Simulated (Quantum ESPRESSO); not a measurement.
# CaSe (Fm-3m): functionals and potentials for phonons, part 2 of 4

Wanted: the same phonon run on CaSe (Fm-3m) at several levels.

Quantum ESPRESSO 7.5; DFT LDA, scalar-relativistic, plane waves, GBRV ultrasoft pseudopotentials.

So far. Step 2 (A probe with smearing): A gap of 1.9 eV opens on this mesh, so the crystal is taken as an insulator; the start stands at -3.1 GPa. Step 4 (Self-consistent run for the response): The cell stands at -0.019 GPa, close enough for phonons.

The database entry behind the starting cell differs from later determinations by our own check (0.1 to 0.3 % short, probably kX units), so it need not match the best structure at ambient conditions.

## 5. Zone-centre response

At q = 0 one unit cell holds all displacements; symmetry groups them into irreducible representations that are solved one by one. The response to a field gives ε∞ and the Born charges, which polar modes need.

File ph.in:

```
phonons
&inputph
   prefix = 'x'
   outdir = './tmp'
   fildyn = 'g.dyn'
   tr2_ph = 1.0d-18
   epsil = .true.
/
0.000000000000 0.000000000000 0.000000000000
```

On the command line:

```bash
$ OMP_NUM_THREADS=1 mpirun -n 4 ph.x -nk 4 -in ph.in > ph.out
```

The log of the run:

```text
[banners, grids, parts of the stress and lines that vanish by symmetry left out]
[banner, memory and clock lines left out]
Program PHONON v.7.5

     ./tmp/x.save/

     IMPORTANT: XC functional enforced from input :
     Exchange-correlation= PZ
                           (   1   1   0   0   0   0   0)
     Any further DFT definition will be discarded
     Please, verify this is what you really want

     G-vector sticks info

     Reading collected, re-writing distributed wavefunctions in ./tmp/

     Number and degeneracy of irreps per q-point
       N         xq(1)         xq(2)         xq(3)   N irreps
       1   0.000000000   0.000000000   0.000000000       2
        3   3

     Calculation of q =    0.0000000   0.0000000   0.0000000

     phonons

     bravais-lattice index     =            0
     lattice parameter (alat)  =       7.7392  a.u.
     unit-cell volume          =     327.7694 (a.u.)^3
     number of atoms/cell      =            2
     number of atomic types    =            2
     kinetic-energy cut-off    =      40.0000  Ry
     charge density cut-off    =     240.0000  Ry
     convergence threshold     =      1.0E-18
     beta                      =       0.7000
     number of iterations used =            4
     Exchange-correlation= PZ
                           (   1   1   0   0   0   0   0)

     celldm(1)=    7.73917  celldm(2)=    0.00000  celldm(3)=    0.00000
     celldm(4)=    0.00000  celldm(5)=    0.00000  celldm(6)=    0.00000

     crystal axes: (cart. coord. in units of alat)
               a(1) = (  0.0000  0.7071  0.7071 )
               a(2) = (  0.7071  0.0000  0.7071 )
               a(3) = (  0.7071  0.7071  0.0000 )

     reciprocal axes: (cart. coord. in units 2 pi/alat)
               b(1) = ( -0.7071  0.7071  0.7071 )
               b(2) = (  0.7071 -0.7071  0.7071 )
               b(3) = (  0.7071  0.7071 -0.7071 )

     Atoms inside the unit cell:

     Cartesian axes

     site n.  atom      mass           positions (alat units)
        1  Ca     40.0780   tau(    1) = (    0.00000    0.00000    0.00000  )
        2  Se     78.9710   tau(    2) = (    0.70711    0.70711    0.70711  )

     Computing dynamical matrix for
                    q = (   0.0000000   0.0000000   0.0000000 )

     49 Sym.Ops. (with q -> -q+G )

     G cutoff =  364.1166  (  20539 G-vectors)     FFT grid: ( 40, 40, 40)
     G cutoff =  242.7444  (  11191 G-vectors)  smooth grid: ( 32, 32, 32)
     number of k points=    29
                       cart. coord. in units 2pi/alat
        k(    1) = (   0.0000000   0.0000000   0.0000000), wk =   0.0039062
        k(    2) = (   0.0883883   0.0883883  -0.0883883), wk =   0.0312500
        k(    3) = (   0.1767767   0.1767767  -0.1767767), wk =   0.0312500
        [... further k-points left out ...]

     PseudoPot. # 1 for Ca read from file:
     ./pseudo/Ca.upf
     Pseudo is Ultrasoft + core correction, Zval = 10.0
     Using radial grid of  845 points,  6 beta functions with:
                l(1) =   0
                l(2) =   0
                l(3) =   1
                l(4) =   1
                l(5) =   2
                l(6) =   2
     Q(r) pseudized with  8 coefficients,  rinner =    1.500   1.500   1.500
                                                       1.500   1.500

     PseudoPot. # 2 for Se read from file:
     ./pseudo/Se.upf
     Pseudo is Ultrasoft + core correction, Zval =  6.0
     Using radial grid of  877 points,  6 beta functions with:
                l(1) =   0
                l(2) =   0
                l(3) =   1
                l(4) =   1
                l(5) =   2
                l(6) =   2
     Q(r) pseudized with  8 coefficients,  rinner =    1.300   1.300   1.300
                                                       1.300   1.300

     Mode symmetry, O_h (m-3m)  point group:

     Electric field:
     Dielectric constant
     Born effective charges as d Force / d E

     Atomic displacements:
     There are    2 irreducible representations

     Representation     1      3 modes -  To be done

     Representation     2      3 modes -  To be done

     Alpha used in Ewald sum =   2.4000

     Electric Fields Calculation

      iter #   1   av.it.:   6.8
      thresh= 1.000E-02 alpha_mix =  0.700 |ddv_scf|^2 =  2.580E-07

      iter #   2   av.it.:  15.1
      thresh= 5.079E-05 alpha_mix =  0.700 |ddv_scf|^2 =  1.783E-08

      iter #   3   av.it.:  14.2
      thresh= 1.335E-05 alpha_mix =  0.700 |ddv_scf|^2 =  1.600E-10

      iter #   4   av.it.:  15.5
      thresh= 1.265E-06 alpha_mix =  0.700 |ddv_scf|^2 =  1.747E-11

      iter #   5   av.it.:  15.0
      thresh= 4.180E-07 alpha_mix =  0.700 |ddv_scf|^2 =  1.961E-13

      iter #   6   av.it.:  14.5
      thresh= 4.428E-08 alpha_mix =  0.700 |ddv_scf|^2 =  1.075E-15

      iter #   7   av.it.:  15.0
      thresh= 3.279E-09 alpha_mix =  0.700 |ddv_scf|^2 =  3.214E-17

      iter #   8   av.it.:  14.9
      thresh= 5.669E-10 alpha_mix =  0.700 |ddv_scf|^2 =  5.077E-20

     End of electric fields calculation

          Dielectric constant in cartesian axis

          (       6.079435368       0.000000000       0.000000000 )
          (       0.000000000       6.079435368       0.000000000 )
          (       0.000000000       0.000000000       6.079435368 )

          Effective charges (d Force / dE) in cartesian axis without acoustic sum rule applied (asr)

           atom    1  Ca    Mean Z*:        2.35379
      Ex  (        2.35379        0.00000       -0.00000 )
      Ey  (        0.00000        2.35379       -0.00000 )
      Ez  (       -0.00000       -0.00000        2.35379 )
           atom    2  Se    Mean Z*:       -2.36174
      Ex  (       -2.36174       -0.00000       -0.00000 )
      Ey  (       -0.00000       -2.36174       -0.00000 )
      Ez  (       -0.00000        0.00000       -2.36174 )

          Effective charges Sum: Mean:       -0.00795
             -0.00795       -0.00000       -0.00000
             -0.00000       -0.00795       -0.00000
             -0.00000       -0.00000       -0.00795

          Effective charges (d Force / dE) in cartesian axis with asr applied:
           atom    1  Ca    Mean Z*:        2.35777
      E*x (        2.35777        0.00000       -0.00000 )
      E*y (        0.00000        2.35777       -0.00000 )
      E*z (        0.00000       -0.00000        2.35777 )
           atom    2  Se    Mean Z*:       -2.35777
      E*x (       -2.35777       -0.00000        0.00000 )
      E*y (       -0.00000       -2.35777        0.00000 )
      E*z (       -0.00000        0.00000       -2.35777 )

     Representation #   1 modes #   1   2   3

     Self-consistent Calculation

      iter #   1   av.it.:   5.8
      thresh= 1.000E-02 alpha_mix =  0.700 |ddv_scf|^2 =  9.757E-08

      iter #   2   av.it.:  15.5
      thresh= 3.124E-05 alpha_mix =  0.700 |ddv_scf|^2 =  8.027E-09

      iter #   3   av.it.:  15.6
      thresh= 8.959E-06 alpha_mix =  0.700 |ddv_scf|^2 =  5.054E-10

      iter #   4   av.it.:  16.1
      thresh= 2.248E-06 alpha_mix =  0.700 |ddv_scf|^2 =  1.057E-11

      iter #   5   av.it.:  15.6
      thresh= 3.251E-07 alpha_mix =  0.700 |ddv_scf|^2 =  2.404E-13

      iter #   6   av.it.:  15.6
      thresh= 4.903E-08 alpha_mix =  0.700 |ddv_scf|^2 =  1.289E-15

[...]
End of self-consistent calculation

     Convergence has been achieved

     Representation #   2 modes #   4   5   6

     Self-consistent Calculation

[...]
iter #   2   av.it.:  15.2
      thresh= 1.099E-04 alpha_mix =  0.700 |ddv_scf|^2 =  1.852E-07

      iter #   3   av.it.:  15.9
      thresh= 4.303E-05 alpha_mix =  0.700 |ddv_scf|^2 =  6.032E-10

      iter #   4   av.it.:  16.0
      thresh= 2.456E-06 alpha_mix =  0.700 |ddv_scf|^2 =  2.404E-11

      iter #   5   av.it.:  15.0
      thresh= 4.903E-07 alpha_mix =  0.700 |ddv_scf|^2 =  2.263E-13

      iter #   6   av.it.:  16.3
      thresh= 4.758E-08 alpha_mix =  0.700 |ddv_scf|^2 =  4.439E-16

      iter #   7   av.it.:  15.6
      thresh= 2.107E-09 alpha_mix =  0.700 |ddv_scf|^2 =  2.041E-17

      iter #   8   av.it.:  16.0
      thresh= 4.518E-10 alpha_mix =  0.700 |ddv_scf|^2 =  2.407E-20

     End of self-consistent calculation

     Convergence has been achieved

     Number of q in the star =    1
     List of q in the star:
          1   0.000000000   0.000000000   0.000000000

          Dielectric constant in cartesian axis

          (       6.079435368       0.000000000       0.000000000 )
          (       0.000000000       6.079435368       0.000000000 )
          (       0.000000000       0.000000000       6.079435368 )

          Effective charges (d Force / dE) in cartesian axis without acoustic sum rule applied (asr)

           atom    1  Ca    Mean Z*:        2.35379
      Ex  (        2.35379        0.00000       -0.00000 )
      Ey  (        0.00000        2.35379       -0.00000 )
      Ez  (       -0.00000       -0.00000        2.35379 )
           atom    2  Se    Mean Z*:       -2.36174
      Ex  (       -2.36174       -0.00000       -0.00000 )
      Ey  (       -0.00000       -2.36174       -0.00000 )
      Ez  (       -0.00000        0.00000       -2.36174 )

          Effective charges Sum: Mean:       -0.00795
             -0.00795       -0.00000       -0.00000
             -0.00000       -0.00795       -0.00000
             -0.00000       -0.00000       -0.00795

          Effective charges (d Force / dE) in cartesian axis with asr applied:
           atom    1  Ca    Mean Z*:        2.35777
      E*x (        2.35777        0.00000       -0.00000 )
      E*y (        0.00000        2.35777       -0.00000 )
      E*z (        0.00000       -0.00000        2.35777 )
           atom    2  Se    Mean Z*:       -2.35777
      E*x (       -2.35777       -0.00000        0.00000 )
      E*y (       -0.00000       -2.35777        0.00000 )
      E*z (       -0.00000        0.00000       -2.35777 )

     Diagonalizing the dynamical matrix

     q = (    0.000000000   0.000000000   0.000000000 )

 **************************************************************************
     freq (    1) =      -0.249243 [THz] =      -8.313837 [cm-1]
     freq (    2) =      -0.249243 [THz] =      -8.313837 [cm-1]
     freq (    3) =      -0.249243 [THz] =      -8.313837 [cm-1]
     freq (    4) =       5.742538 [THz] =     191.550439 [cm-1]
     freq (    5) =       5.742538 [THz] =     191.550439 [cm-1]
     freq (    6) =       5.742538 [THz] =     191.550439 [cm-1]
 **************************************************************************

     Mode symmetry, O_h (m-3m)  point group:

     freq (   1-   3) =         -8.3  [cm-1]   --> T_1u G_15  G_4- I
     freq (   4-   6) =        191.6  [cm-1]   --> T_1u G_15  G_4- I
```

Run time: 50 s. Hardware: 4 MPI ranks of Intel Xeon at 2.70GHz, shared host.

This step gave:

```yaml
miss_of_the_charge_sum_rule: 0.007950 e
largest_acoustic_frequency_at_the_zone_centre_before_the_sum_rule: -8.31 cm⁻¹
highest_optical_zone_centre_mode_no_lo_to_term: 191.6 cm⁻¹
lowest_optical_zone_centre_mode: 191.6 cm⁻¹
mean_high_frequency_dielectric_constant: 6.079
largest_born_charge_in_size_third_of_the_trace: 2.362 e
```

Born charge (rows field, columns displacement), before the sum rule (e), principal values of the symmetric part by kind of site:

| atom | atoms with these values | low | middle | high | mean |
| --- | --- | --- | --- | --- | --- |
| Ca1 | 1 | 2.35 | 2.35 | 2.35 | 2.35 |
| Se2 | 1 | -2.36 | -2.36 | -2.36 | -2.36 |

In full for Se2:

```
-2.36  0.00  0.00
 0.00 -2.36  0.00
 0.00  0.00 -2.36
```

High-frequency dielectric tensor:

```
6.08 0.00 0.00
0.00 6.08 0.00
0.00 0.00 6.08
```

The acoustic modes at Γ come out as far as 8.3 cm⁻¹ from zero, where they should vanish, a small numerical error; the Born charges miss their sum rule by 0.0080 e, which is good.

## 6. Zone-centre analysis

A rigid shift of the crystal must cost nothing, but grids and finite bases break this; the acoustic sum rule is imposed before the matrix is diagonalised again. With Born charges the intensities follow, and the static dielectric tensor.

File dynmat.in:

```
&input
   fildyn = 'g.dyn'
   asr = 'simple'
   fileig = 'dynmat.eig'
   lperm = .true.
/
```

On the command line:

```bash
$ dynmat.x -in dynmat.in > dynmat.out
```

The log of the run:

```text
[banner, memory and clock lines left out]
Program DYNMAT v.7.5

     Reading Dynamical Matrix from file g.dyn
     ...Force constants read
     ...epsilon and Z* read
     A direction for q was not specified:TO-LO splitting will be absent

     Polarizability (A^3 units)
     multiply by 0.371313 for Clausius-Mossotti correction
        19.632581    0.000000    0.000000
         0.000000   19.632581    0.000000
         0.000000    0.000000   19.632581

     IR activities are in (D/A)^2/amu units

# mode   [cm-1]    [THz]      IR
    1      0.00    0.0000    0.0000
    2      0.00    0.0000    0.0000
    3      0.00    0.0000    0.0000
    4    191.78    5.7495    4.8242
    5    191.78    5.7495    4.8242
    6    191.78    5.7495    4.8242

Electronic dielectric permittivity tensor (relative, adimensional)
         6.079435    0.000000    0.000000
         0.000000    6.079435    0.000000
         0.000000    0.000000    6.079435

 ... with zone-center polar mode contributions
        11.838968    0.000000    0.000000
         0.000000   11.838968    0.000000
         0.000000    0.000000   11.838968
```

The job ended after 0.67 s (1 thread).

This step gave:

* highest optical zone-centre mode (no LO-TO term): 191.8 cm⁻¹
* lowest optical zone-centre mode: 191.8 cm⁻¹
* mean static dielectric constant: 11.84

Unit eigenvectors of the mass-weighted matrix after the sum rule; no LO-TO term. Modes at Γ, with each element's share of the kinetic energy:

```csv
mode,frequency (cm⁻¹),symmetry,Ca %,Se %
1,0.0,acoustic,34,66
2,0.0,acoustic,34,66
3,0.0,acoustic,34,66
4,191.8,T1u,66,34
5,191.8,T1u,66,34
6,191.8,T1u,66,34
```

Displacements in mode 4 (191.8 cm⁻¹), the largest set to 1:
```
Ca1  0.00  1.00  0.00
Se2  0.00 -0.51  0.00
```

Degenerate modes summed, no LO-TO term. Lines of the infrared spectrum (strongest = 100):

```
position (cm⁻¹)  lines merged  label  IR intensity, relative
            192             3    T1u                     100
```

Static dielectric tensor (ions relaxed, fixed cell):

```
11.84  0.00  0.00
 0.00 11.84  0.00
 0.00  0.00 11.84
```

The rule moves no optical mode by more than 0.3 cm⁻¹.

## 7. The LO-TO splitting (1 0 0)

A longitudinal polar mode sets up a macroscopic field that stiffens it; the term hangs on the direction from which q goes to zero.

File dynmat.in:

```
&input
   fildyn = 'g.dyn'
   asr = 'simple'
   fileig = 'dynmat.eig'
   q(1) = 1.0
   q(2) = 0.0
   q(3) = 0.0
/
```

On the command line:

```bash
$ dynmat.x -in dynmat.in > dynmat.out
```

The log of the run:

```text
[banner, memory and clock lines left out]
Program DYNMAT v.7.5

     Reading Dynamical Matrix from file g.dyn
     ...Force constants read
     ...epsilon and Z* read

     Polarizability (A^3 units)
     multiply by 0.371313 for Clausius-Mossotti correction
        19.632581    0.000000    0.000000
         0.000000   19.632581    0.000000
         0.000000    0.000000   19.632581

     IR activities are in (D/A)^2/amu units

# mode   [cm-1]    [THz]      IR
    1     -0.00   -0.0000    0.0000
    2      0.00    0.0000    0.0000
    3      0.00    0.0000    0.0000
    4    191.78    5.7495    4.8242
    5    191.78    5.7495    4.8242
    6    267.63    8.0233    4.8242
```

Wall time 0.61 s (1 thread).

This step gave:

| Property | Result |
| --- | --- |
| highest mode moved by the LO-TO term | 267.6 cm⁻¹ |

Zone-centre frequencies as printed; negative means imaginary. Modes:

| mode | frequency (cm⁻¹) |
| --- | --- |
| 1 | 0 |
| 2 | 0 |
| 3 | 0 |
| 4 | 191.8 |
| 5 | 191.8 |
| 6 | 267.6 |

The field moves one mode, from 192 to 268 cm⁻¹; the others stay.

## 8. Relaxing the cell and atoms, PBE, GBRV ultrasoft

Each level has its own equilibrium cell, and frequencies belong to that cell.

The potential files change with the level, under the same file names as before.

This step: DFT PBE, scalar-relativistic, plane waves, GBRV ultrasoft pseudopotentials (Quantum ESPRESSO 7.5).

File relax.in:

```
&control
   calculation = 'vc-relax'
   prefix = 'x'
   outdir = './tmp'
   pseudo_dir = './pseudo'
   tprnfor = .true.
   tstress = .true.
   forc_conv_thr = 2.0d-05
   etot_conv_thr = 1.0d-07
   nstep = 40
/
&system
   ibrav = 0
   nat = 2
   ntyp = 2
   ecutwfc = 48
   ecutrho = 288.0
   occupations = 'fixed'
   nbnd = 10
/
&electrons
   conv_thr = 1.0d-11
   mixing_beta = 0.7
   electron_maxstep = 100
/
&ions
/
&cell
   press_conv_thr = 0.2
/
ATOMIC_SPECIES
 Ca     40.0780  Ca.upf
 Se     78.9710  Se.upf
CELL_PARAMETERS angstrom
     0.000000000    2.895880319    2.895880319
     2.895880319    0.000000000    2.895880319
     2.895880319    2.895880319    0.000000000
ATOMIC_POSITIONS crystal
 Ca     0.000000000   0.000000000   0.000000000
 Se     0.500000000   0.500000000   0.500000000
K_POINTS automatic
 8 8 8 0 0 0
```

On the command line:

```bash
$ OMP_NUM_THREADS=1 mpirun -n 4 pw.x -nk 4 -in relax.in > relax.out
```

The log of the run:

```text
[banners, grids, parts of the stress and lines that vanish by symmetry left out]
[banner, memory and clock lines left out]
Program PWSCF v.7.5

[...]
kinetic-energy cutoff     =      48.0000  Ry
     charge density cutoff     =     288.0000  Ry
     scf convergence threshold =      1.0E-11
[...]
energy convergence thresh.=      1.0E-07
     force convergence thresh. =      2.0E-05
     press convergence thresh. =      2.0E-01
     Exchange-correlation= SLA  PW   PBE  PBE
                           (   1   4   3   4   0   0   0)
[...]
48 Sym. Ops., with inversion, found
[...]
number of k points=    29
[...]
End of self-consistent calculation
[...]
highest occupied, lowest unoccupied level (ev):     6.7135    8.5762
!    total energy              =    -118.82147586 Ry
[...]
convergence has been achieved in  11 iterations
[...]
scf convergence threshold =      1.0E-13
[...]
press convergence thresh. =      2.0E-01
     Exchange-correlation= SLA  PW   PBE  PBE
                           (   1   4   3   4   0   0   0)
[...]
48 Sym. Ops., with inversion, found
[...]
number of k points=    29
[...]
c_bands:  2 eigenvalues not converged
     c_bands:  1 eigenvalues not converged
[...]
End of self-consistent calculation
[...]
highest occupied, lowest unoccupied level (ev):     5.8030    7.8802
!    total energy              =    -118.82593888 Ry
[...]
convergence has been achieved in  12 iterations
[...]
atom    1 type  1   force =    -0.00000000    0.00000000    0.00000000
     atom    2 type  2   force =     0.00000000   -0.00000000    0.00000000
     Total force =     0.000000     Total SCF correction =     0.000000
[...]
total   stress  (Ry/bohr**3)                   (kbar)     P=        0.03
[...]
XML data file, charge density, pseudopotentials, collected wavefunctions
```

Run time: 29 s. Hardware: 4 MPI ranks; 1.9 min of CPU time.

The steps of the relaxation:

```
step  energy less that of the first step (eV)  largest force (eV/Å)  pressure (GPa)  volume (Å³)
   1                                   0.0000                0.0000            4.83        48.57
   2                                  -0.0304                0.0000            3.26        49.78
   3                                  -0.0512                0.0000            1.71        51.13
   4                                  -0.0602                0.0000            0.14        52.71
   5                                  -0.0602                0.0000            0.01        52.85
   6                                  -0.0602                0.0000            0.00        52.86
   7                                  -0.0607                0.0000            0.00        52.86
```

| conventional cell, symmetrised | before | after | change |
| --- | --- | --- | --- |
| a (Å) | 5.792 | 5.958 | +2.9 % |
| b (Å) | 5.792 | 5.958 | +2.9 % |
| c (Å) | 5.792 | 5.958 | +2.9 % |
| volume (Å³/atom) | 24.29 | 26.43 | +8.8 % |

Final coordinates:

```
CELL_PARAMETERS angstrom
0.00000 2.97876 2.97876
2.97876 0.00000 2.97876
2.97876 2.97876 0.00000
ATOMIC_POSITIONS crystal
Ca 0.00000 0.00000 0.00000
Se 0.50000 0.50000 0.50000
```

Read from the output:

```
volume per atom   : 26.43 Å³
pressure          : 0.003000 GPa
gap on the k-mesh : 2.077 eV
```

The volume changes by +8.8 % from the cell with which this run began.

(Continued in part 3 of 4.)

[Host names and launcher messages were left out of these logs when they were recorded.]

[Logs are printed without paths, hosts, clocks, repeated set-up lines and the standing remarks that a program may print on its own settings, such as how far it seeks lower states.]

[Hosts, paths, dates, database ids (printed as entryN), source tags and the programs' standing remarks are cut or masked in the printed files.]
